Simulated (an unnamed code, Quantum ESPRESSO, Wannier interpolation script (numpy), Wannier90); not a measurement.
# MnV: anisotropy of the anomalous Hall effect, part 2 of 2

The moments of MnV are set along different axes. Does the Hall vector follow them, and does its size change?

unnamed code; PBE, plane waves, spinors with spin–orbit coupling; Wannier interpolation.

So far. Step 4 (Sums over the zone): On the meshes from coarse to fine the spin Hall component z:xy at 300 K reads -176, -115 and -117 (hbar/e) S/cm. The last step changes it by about 2 %. Step 5 (Self-consistent run, the unnamed code): The largest moment ends at 0.15 μB, far under the largest typed one.

## 7. Berry-phase sums

Level of this step: Wannier interpolation of PBE plane-wave DFT on spinors with spin-orbit coupling, norm-conserving fully relativistic potentials; rigid bands, intrinsic parts; majority spin along the axis (Wannier interpolation script (numpy)).

The script again builds its own model from the overlaps and sums it.

berry.in reads:

```
seed = w
model = projections
fermi_energy = 18.90630
temperature = 300
threads = 2
electrons = 12
moments = 0.153 -0.000 -0.000  -0.059 -0.000 -0.000
meshes = 18 18 12  36 36 24  54 54 36
reduce_mesh = true
outer_window = 11.04 65.54
frozen_window = 11.04 21.91
subspace_iterations = 15
spread_steps = 150
start = atomic
l_leaves_out = 2 5  # p shells of the metals
broadening = 0.05
plane = -0.5 -0.5 -0.0  1 0 0  0 1 0
plane_points = 61
node_window = 0.2
node_mesh = 14
tight_binding_limit = true
bands_file = bands.tsv
path = 0 0 0  -0.5 0.5 0  -0.36926508 0.63073492 0  0.36926508 0.36926508 0  0 0 0  0 0 0.5
check_window = 1.5
```

On the command line:

```sh
python berry.py berry.in
```

What it wrote:

```text
Wannier interpolation of Berry-phase quantities

 bands 88, functions 36, k-points 144 (6 6 4), neighbours 8
 states in the outer window: 60 to 71; frozen: 18 to 24
 subspace: Omega_I = 23.8912 A^2 after 15 iterations; least singular value of the projections 4.28e-02; spread descent 47 steps; share on the trial orbitals 0.9892
 total spread 38.5838 A^2
   n      centre (A)                     spread (A^2)
   1    0.0000    0.0000    0.0000     1.4489
   2    0.0000    0.0000    0.0000     1.4489
   3    0.0000    0.0000    0.0000     1.7310
   4    0.0000    0.0000    0.0000     1.7310
   5    0.0000    0.0000    0.0000     1.6760
   6    0.0000    0.0000    0.0000     1.6760
[...]
sums are averaged over 8 operations of the point group (4 with time reversal)
 Fermi level of the model for 12 electrons at 300 K: 18.9183 eV (+12 meV from the typed one)

 bands on the path within 1.5 eV of the Fermi level: miss against the run's own, r.m.s. 11.1 meV, largest 100 meV (1256 levels)
 model ready after 21 s

 anomalous Hall conductivity at the Fermi level (S/cm)
   mesh            T = 0: yz          zx          xy    |  T: yz          zx          xy       seconds   points summed
   18   18   12        244.2         0.0         0.0  |        13.8         0.0         0.0       4.9      3888
   36   36   24        -21.8         0.0         0.0  |        -8.9         0.0         0.0       8.9      7488
   54   54   36        -73.4         0.0         0.0  |       -34.6         0.0         0.0      21.4     18000
 mesh 18 18 12: spin Hall z:xy x:yz y:zx    -158.2    -140.4    -612.7; orbital    4647.7    2710.2    5103.9; Nernst  -0.059   0.000   0.000
 mesh 36 36 24: spin Hall z:xy x:yz y:zx    -126.8    -168.7    -383.5; orbital    4604.9    2887.1    5172.5; Nernst  -0.153   0.000   0.000
 mesh 54 54 36: spin Hall z:xy x:yz y:zx    -127.6    -163.8    -335.1; orbital    4611.0    2897.3    5195.1; Nernst  -0.115   0.000   0.000
 without the off-diagonal position elements, mesh 36 36 24, at T:        -8.8         0.0         0.0
 largest part removed by the averaging on the shifted mesh 18 18 12 (noise of model and mesh): ahc 25, shc 102, ohc 368

 at the Fermi level, T = 300 K: states below 12.001, density of states 1.797 /eV a cell
 anomalous Nernst conductivity yz zx xy (A/(m K)):    -0.115     0.000     0.000
 plasma energies xx yy zz (eV):    5.792    6.352    6.105
 spin moment of the model (muB):    0.087    0.000    0.000
 orbital moment about the atoms (muB):   0.0027   0.0000   0.0000
 spin Hall conductivity ((hbar/e) S/cm); rows current, columns field
   x         0.0        0.0        0.0
             0.0        0.0     -163.8
             0.0      144.7        0.0
   y         0.0        0.0      274.1
             0.0        0.0        0.0
          -335.1        0.0        0.0
   z         0.0     -127.6        0.0
           186.9        0.0        0.0
             0.0        0.0        0.0
 orbital (atom-centred) Hall conductivity ((hbar/e) S/cm); rows current, columns field
   x         0.0        0.0        0.0
             0.0        0.0     2897.3
             0.0    -5011.3        0.0
   y         0.0        0.0    -5393.3
             0.0        0.0        0.0
          5195.1        0.0        0.0
   z         0.0     4611.0        0.0
         -4645.9        0.0        0.0
             0.0        0.0        0.0
[...]
curvature map on 61 x 61 points: largest |Omega| x y z (A^2)      290.5      727.7        0.0

 touching points of neighbouring bands within 0.2 eV: 24 found (8 s; the search isn't exhaustive)
    k (fractional)              lower band  E-EF (eV)  Chern number
  -0.1063   0.1650   0.0000       13       0.181 line or unresolved
   0.1650  -0.1063   0.0000       13       0.181 line or unresolved
  -0.1650   0.1063   0.0000       13       0.181 line or unresolved
   0.1063  -0.1650   0.0000       13       0.181 line or unresolved
  -0.0004  -0.3543  -0.4261       11      -0.071 line or unresolved
  -0.3543  -0.0004  -0.4261       11      -0.071 line or unresolved
  -0.1329   0.1329  -0.2613       14       0.074 line or unresolved
   0.1329  -0.1329  -0.2613       14       0.074 line or unresolved
   0.1018   0.1018  -0.0911       13      -0.109 line or unresolved
  -0.0686   0.0686  -0.0040       12      -0.141 line or unresolved
   0.0686  -0.0686  -0.0040       12      -0.141 line or unresolved
  -0.1051   0.1830   0.4017       13      -0.165 line or unresolved
   0.1830  -0.1051   0.4017       13      -0.165 line or unresolved
  -0.1481   0.1481   0.2532       14       0.174 line or unresolved
   0.1481  -0.1481   0.2532       14       0.174 line or unresolved
   0.1260  -0.1260   0.2827       14       0.005 line or unresolved
  -0.1260   0.1260   0.2827       14       0.005 line or unresolved
  -0.1018  -0.1018  -0.0911       13      -0.109 line or unresolved
  -0.1018  -0.1018   0.0911       13      -0.109 line or unresolved
   0.1248  -0.1248  -0.2869       14      -0.007 line or unresolved
  -0.1248   0.1248  -0.2869       14      -0.007 line or unresolved
   0.0018  -0.0018   0.4573       15       0.084 line or unresolved
   0.0801  -0.0801  -0.4001       15      -0.056 line or unresolved
  -0.0801   0.0801  -0.4001       15      -0.056 line or unresolved

 done after 75 s
```

Run time: 75 s. Hardware: 2 threads of Arm Neoverse V2, shared host; peak memory 0.72 GiB; 2 min of CPU time.

The model follows the run's bands within 1.5 eV of the Fermi energy to 11 meV r.m.s. and 100 meV at worst, inside the 50 and 400 meV that were set as limits.

On the meshes from coarse to fine the Hall conductivity along the spin axis at 300 K reads 14, -9 and -35 S/cm. The last step changes it by about 74 %, so the sum is not converged.

On the meshes from coarse to fine the spin Hall component x:yz at 300 K reads -140, -169 and -164 (hbar/e) S/cm. The last step changes it by about 3 %.

T = 300 K, mesh [54, 54, 36]. Table of anomalous Hall conductivity, yz by shift of the Fermi energy, zero at the neutral filling:

```csv
shift of the Fermi energy (eV),"anomalous Hall conductivity, yz (S/cm)"
-1.50,-162
-1.40,-243
-1.35,-193
-1.25,-210
-1.20,-327
-1.10,-34.8
-1.00,-31.2
-0.95,76.3
-0.85,107
-0.75,29.2
-0.70,18.9
-0.60,-66.5
-0.55,-33.2
-0.45,166
-0.35,43.7
-0.30,56.8
-0.20,71.4
-0.10,-78.4
-0.05,-45.4
0.00,-34.6
0.05,-30.7
0.10,-29.8
0.20,-40
0.30,-174
0.35,-162
0.45,-82.4
0.55,-518
0.60,-266
0.70,-103
0.75,75.5
0.85,222
0.95,24
1.00,16
1.10,-35.9
1.20,-151
1.25,-179
1.35,132
1.40,377
1.50,864
```

T = 300 K, mesh [54, 54, 36]. Spin Hall conductivity, x:yz against shift of the Fermi energy, zero at the neutral filling:

```csv
shift of the Fermi energy (eV),"spin Hall conductivity, x:yz ((hbar/e) S/cm)"
-1.50,-371
-1.40,-216
-1.35,-114
-1.25,-40.5
-1.20,-57.1
-1.10,13.5
-1.00,12.3
-0.95,-12.3
-0.85,-93.1
-0.75,-148
-0.70,-136
-0.60,-233
-0.55,-345
-0.45,-419
-0.35,-245
-0.30,-200
-0.20,-239
-0.10,-216
-0.05,-182
0.00,-164
0.05,-142
0.10,-125
0.20,-86.3
0.30,-35.4
0.35,-20.1
0.45,9.9
0.55,106
0.60,51.7
0.70,55.3
0.75,47.5
0.85,16.6
0.95,-42.5
1.00,-43.6
1.10,-8.3
1.20,42.5
1.25,79.9
1.35,249
1.40,251
1.50,74
```

## 8. Side by side

```csv
run,Hall conductivity along the spin axis (S/cm),"miss along the path near the Fermi energy, r.m.s. (eV)",Hall vector (S/cm)
"spin along (0.00, 0.00, 1.00)",-3,0.0111,"(0, 0, -3)"
"spin along (1.00, 0.00, 0.00)",-35,0.0111,"(-35, 0, 0)"
```

## 9. What came out

```json
{"Hall conductivity along the spin axis, spin along (0.00, 0.00, 1.00)": "-3 S/cm, in doubt", "Hall conductivity along the spin axis, spin along (1.00, 0.00, 0.00)": "-35 S/cm, in doubt"}
```

**Reading.** The part along the spin axis is -3 and -35 S/cm for the axes in turn, a spread of 91 % of the largest, against a last mesh step of up to 29 S/cm. In doubt for spin along (0.00, 0.00, 1.00): the Hall value (not converged in the mesh; on the coarsest mesh the averaging over the point group removed a part that isn't small against it). In doubt for spin along (1.00, 0.00, 0.00): the Hall value (not converged in the mesh) and the spin Hall value (on the coarsest mesh the averaging over the point group removed a part that isn't small against it). The key l_leaves_out is set in some of the runs alone, so the orbital Hall values in their logs rest on different operators. The free energies of the axes agree within 0.05 meV a cell, too close to name an easy axis. Only the intrinsic part is computed; wherever there are carriers, scattering adds side-jump and skew parts of either sign. The moments ended far under the typed ones, so the state and its Hall response may hang strongly on the settings. The cell comes from a database of computed structures and need not be a phase that has been made.

[Logs and program files are shortened in this print: banners, set-up blocks, solver, clock and traceback lines can be left out without a mark of their own.]

[Logs are printed without paths, hosts, clocks, repeated set-up lines and the standing remarks that a program may print on its own settings, such as how far it seeks lower states.]

[Hosts, paths, dates, database ids (printed as entryN), source tags and the programs' standing remarks are cut or masked in the printed files.]

[Where a cell is said to come from a database of computed structures, the database is the Materials Project.]

[Lattice constants of own cells that a recipe calls measured were typed without a cited source.]

[This study's Quantum ESPRESSO runs used version 7.5.]
